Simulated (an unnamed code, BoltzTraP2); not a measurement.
# Carriers in AlN, part 3 of 3

How do electrons and holes move in AlN? Find the band edges, their curvature and the transport coefficients against doping.

unnamed code; DFT LDA, scalar-relativistic, plane waves, PAW.

So far, gap on the ground-state mesh (eV): step 2 (a first look on a coarse mesh) 3.28; step 3 (rough relaxation) 3.62; step 6 (band mesh and path) 3.62; step 7 (effective masses) 3.62.

### Step 9. BoltzTraP2

BoltzTraP2 reads the same dense bands, as an independent check.

This step: DFT LDA, scalar-relativistic, plane waves, PAW; rigid bands, constant relaxation time (BoltzTraP2 26.3.1).

Launch:

```
> btp2 -vv -n 2 interpolate -m 5 -e -0.14 -E 0.14 boltztrap.boltztrap
> btp2 -vv -n 2 integrate interpolation.bt2 300:1000:300
```

Numbers of over 12 decimals in the logs are rounded to 6 here.

The log of the run:

```text
[... loader messages cut ...]
INFO    │ successfully loaded a VASP calculation
INFO    │ Fermi energy: 0.404508
INFO    │ Number of independent second-order linear response tensors: 2
INFO    │ Nvalence (before BANDANA) = 16.0
INFO    │ BANDANA output
INFO    │ 5 0.142505 0.277913 True
INFO    │ 6 0.194545 0.308200 True
INFO    │ 7 0.233687 0.338033 True
INFO    │ 8 0.470983 0.590869 True
INFO    │ 9 0.507097 0.610602 True
INFO    │ Nvalence (after BANDANA chops off low and high lying bands) = 6.0
INFO    │ there are 488 irreducible k points in the input
INFO    │ 2440 irreducible k points have been requested
INFO    │ 24 unique rotations
INFO    │ 58560 total k points in the sphere
INFO    │ 2855 irreducible k points have been generated
INFO    │ the interpolation took 1.08 s
INFO    │ about to save the results to <dir>
INFO    │ saving the results took 0.0934 s
INFO    │ successfully loaded a BT2 calculation
INFO    │ Fermi energy: 0.404508
INFO    │ sucessfully loaded interpolation.bt2
INFO    │ rebuilding the bands took 0.487 s
INFO    │ computing the DOS took 0.306 s
INFO    │ smoothing the DOS took 0.000582 s
INFO    │ Temperatures: [300. 600. 900.]
INFO    │ Fermi level from DFT: 0.404508
INFO    │ Refined Fermi level: 0.404621
INFO    │ Intrinsic chemical potential for each T: [0.40462107 0.40462107 0.40462107]
INFO    │ Chemical potentials: [0.16964116 0.17011586 0.17059057 0.17106528 0.17153998 0.17201469
INFO    │  ...
INFO    │ computing the FD moments took 0.25 s
INFO    │ trace output file: interpolation.trace
INFO    │ conductivity/seebeck output file: interpolation.condtens
INFO    │ Hall coefficient output file: interpolation.halltens
INFO    │ JSON output file: interpolation.btj
```

Run time: 5.5 s. Hardware: 2 threads of Arm Neoverse V2, shared host; peak memory 0.44 GiB.

Resolved: 1.6 or more steps of the interpolation mesh to the thermal or Fermi wavevector, and some 400 points in the thermal shell; interpolated between the rows of .condtens and .halltens to the stated doping; y agrees with x. Transport, by row:

| T (K) | doping (cm^-3, + holes) | mu - E_VBM (eV) | S x (uV/K) | S z (uV/K) | sigma/tau x (1/(Ω m s)) | sigma/tau z (1/(Ω m s)) | kappa_e/tau x (W/(m K s)) | kappa_e/tau z (W/(m K s)) | R_H xyz, B along z (cm³/C) | resolved by the mesh |
| --- | --- | --- | --- | --- | --- | --- | --- | --- | --- | --- |
| 300 | -1.00e21 | 4.069 | -42.4 | -39.9 | 6.07e19 | 3.93e19 | 4.26e14 | 2.97e14 | -0.00525 | yes |
| 300 | -3.00e20 | 3.919 | -76.5 | -65.8 | 1.99e19 | 1.45e19 | 1.46e14 | 1.13e14 | -0.0192 | no |
| 300 | -1.00e20 | 3.818 | -75 | -68.3 | 7.48e18 | 5.86e18 | 6.03e13 | 4.95e13 | -0.0615 | no |
| 300 | -3.00e19 | 3.709 | -103.7 | -100.2 | 2.35e18 | 2.04e18 | 1.61e13 | 1.32e13 | -0.213 | no |
| 300 | -1.00e19 | 3.65 | -171.5 | -175.8 | 8.12e17 | 6.82e17 | 4.92e12 | 4.10e12 | -0.629 | no |
| 300 | -1.00e18 | 3.575 | -353.4 | -353.4 | 8.30e16 | 7.01e16 | 4.82e11 | 4.16e11 | -6.26 | no |
| 300 | 1.00e18 | 0.0652 | 441.8 | 426.2 | 2.90e16 | 8.52e16 | 1.68e11 | 4.85e11 | 6.41 | yes |
| 300 | 1.00e19 | -5.00e-4 | 249.2 | 236.9 | 2.90e17 | 8.23e17 | 1.71e12 | 4.93e12 | 0.638 | yes |
| 300 | 3.00e19 | -0.042 | 165 | 160.4 | 8.78e17 | 2.39e18 | 5.38e12 | 1.41e13 | 0.21 | no |
| 300 | 1.00e20 | -0.1125 | 93.2 | 83.2 | 2.90e18 | 7.44e18 | 1.88e13 | 4.92e13 | 0.062 | no |
| 300 | 3.00e20 | -0.2273 | 49.2 | 42.6 | 7.95e18 | 1.72e19 | 5.83e13 | 1.47e14 | 0.0215 | yes |
| 300 | 1.00e21 | -0.4482 | 29.5 | -14.3 | 2.41e19 | 4.73e19 | 1.74e14 | 2.88e14 | 0.00648 | yes |
| 600 | -1.00e21 | 4.059 | -76.7 | -70.2 | 5.97e19 | 3.96e19 | 8.16e14 | 5.37e14 | -0.00526 | yes |
| 600 | -3.00e20 | 3.896 | -124 | -113.2 | 1.96e19 | 1.43e19 | 2.94e14 | 2.09e14 | -0.019 | yes |
| 600 | -1.00e20 | 3.783 | -154.2 | -141.4 | 7.10e18 | 5.56e18 | 1.24e14 | 9.21e13 | -0.0608 | no |
| 600 | -3.00e19 | 3.677 | -206.3 | -195.9 | 2.25e18 | 1.86e18 | 3.81e13 | 2.85e13 | -0.208 | no |
| 600 | -1.00e19 | 3.602 | -282.4 | -274.6 | 7.67e17 | 6.38e17 | 1.23e13 | 9.23e12 | -0.628 | yes |
| 600 | -1.00e18 | 3.474 | -471.9 | -465.2 | 7.76e16 | 6.47e16 | 1.20e12 | 9.07e11 | -6.28 | yes |
| 600 | 1.00e18 | 0.1883 | 535.9 | 522.2 | 2.86e16 | 7.56e16 | 3.26e11 | 7.86e11 | 6.31 | yes |
| 600 | 1.00e19 | 0.0653 | 339.5 | 326.2 | 2.86e17 | 7.48e17 | 3.29e12 | 7.85e12 | 0.63 | yes |
| 600 | 3.00e19 | -2.00e-4 | 249 | 236.2 | 8.55e17 | 2.20e18 | 1.00e13 | 2.35e13 | 0.21 | yes |
| 600 | 1.00e20 | -0.0905 | 158.6 | 145.7 | 2.80e18 | 6.92e18 | 3.46e13 | 7.88e13 | 0.0628 | yes |
| 600 | 3.00e20 | -0.2149 | 95.6 | 83.2 | 7.94e18 | 1.79e19 | 1.08e14 | 2.30e14 | 0.0213 | yes |
| 600 | 1.00e21 | -0.4394 | 56.1 | 37.6 | 2.38e19 | 4.37e19 | 3.48e14 | 6.18e14 | 0.00649 | yes |
| 900 | -1.00e21 | 4.042 | -108.9 | -98.6 | 5.85e19 | 3.84e19 | 1.17e15 | 7.32e14 | -0.00524 | yes |
| 900 | -3.00e20 | 3.862 | -169 | -155.3 | 1.91e19 | 1.36e19 | 4.15e14 | 2.83e14 | -0.0188 | yes |
| 900 | -1.00e20 | 3.734 | -223.6 | -207.2 | 6.75e18 | 5.08e18 | 1.67e14 | 1.18e14 | -0.0592 | yes |
| 900 | -3.00e19 | 3.615 | -298.7 | -282.2 | 2.11e18 | 1.64e18 | 5.48e13 | 3.90e13 | -0.202 | yes |
| 900 | -1.00e19 | 3.52 | -382.5 | -366.5 | 7.12e17 | 5.60e17 | 1.87e13 | 1.33e13 | -0.612 | yes |
| 900 | -1.00e18 | 3.337 | -575.4 | -559.8 | 7.18e16 | 5.67e16 | 1.88e12 | 1.34e12 | -6.13 | yes |
| 900 | 1.00e18 | 0.3349 | 595 | 577.2 | 2.76e16 | 6.78e16 | 4.93e11 | 1.05e12 | 6.34 | yes |
| 900 | 1.00e19 | 0.1534 | 397.9 | 380.2 | 2.76e17 | 6.73e17 | 4.98e12 | 1.06e13 | 0.634 | yes |
| 900 | 3.00e19 | 0.0617 | 305.8 | 288.1 | 8.23e17 | 1.99e18 | 1.50e13 | 3.18e13 | 0.211 | yes |
| 900 | 1.00e20 | -0.0531 | 210.7 | 192.9 | 2.70e18 | 6.32e18 | 5.12e13 | 1.07e14 | 0.0635 | yes |
| 900 | 3.00e20 | -0.1923 | 138 | 119.7 | 7.75e18 | 1.68e19 | 1.59e14 | 3.18e14 | 0.0214 | yes |
| 900 | 1.00e21 | -0.4203 | 87.9 | 71.9 | 2.33e19 | 4.22e19 | 5.41e14 | 1.07e15 | 0.00649 | yes |

Where its mesh resolves the carriers it lies within 10 µV/K of the own sums, in the mean over directions.

### Step 10. Results

| Quantity | Value |
| --- | --- |
| gap | 3.618 eV, direct |
| valence-band maximum | Γ |
| conduction-band minimum | Γ |
| electron masses (mₑ) | 0.323, 0.323, 0.375 |
| hole masses (mₑ) | 0.305, 0.901, 0.901 |
| Seebeck coefficient at 300 K, n-type 1e19 cm⁻³ (x, y, z) | -173, -173, -172 µV/K |
| Seebeck coefficient at 300 K, p-type 1e19 cm⁻³ (x, y, z) | 247, 247, 240 µV/K |

AlN has a direct gap of 3.62 eV at this level, from Γ to Γ, with conductivity masses of 0.34 mₑ (from the curvature) for electrons and 0.55 mₑ for holes. A second conduction valley lies only 0.237 eV higher and fills at high doping or temperature. At 1e20 cm⁻³ and 300 K the power factor over τ is about equal for electrons and holes. BoltzTraP2 and the finer own interpolation differ by 0 µV/K in the median over 27 shared points, 10 at most. Between 1e17 and 1e18 cm⁻³ the Seebeck coefficient of holes falls by 198 µV/K, the (k/e) ln 10 = 198 µV/K a decade of a non-degenerate gas. The Lorenz number goes from 1.81 there (1.86 for one parabolic band at constant τ) to 2.41 at 1e21 cm⁻³, near the degenerate limit of 2.44, in 1e-8 V²/K². Semilocal functionals usually give gaps that are too small, and light masses that are too light along with them.

[Launcher and loader lines and one remark on files are left out of these logs.]

[Logs are printed without paths, hosts, clocks, repeated set-up lines and the standing remarks that a program may print on its own settings, such as how far it seeks lower states.]

[Hosts, paths, dates, database ids (printed as entryN), source tags and the programs' standing remarks are cut or masked in the printed files.]
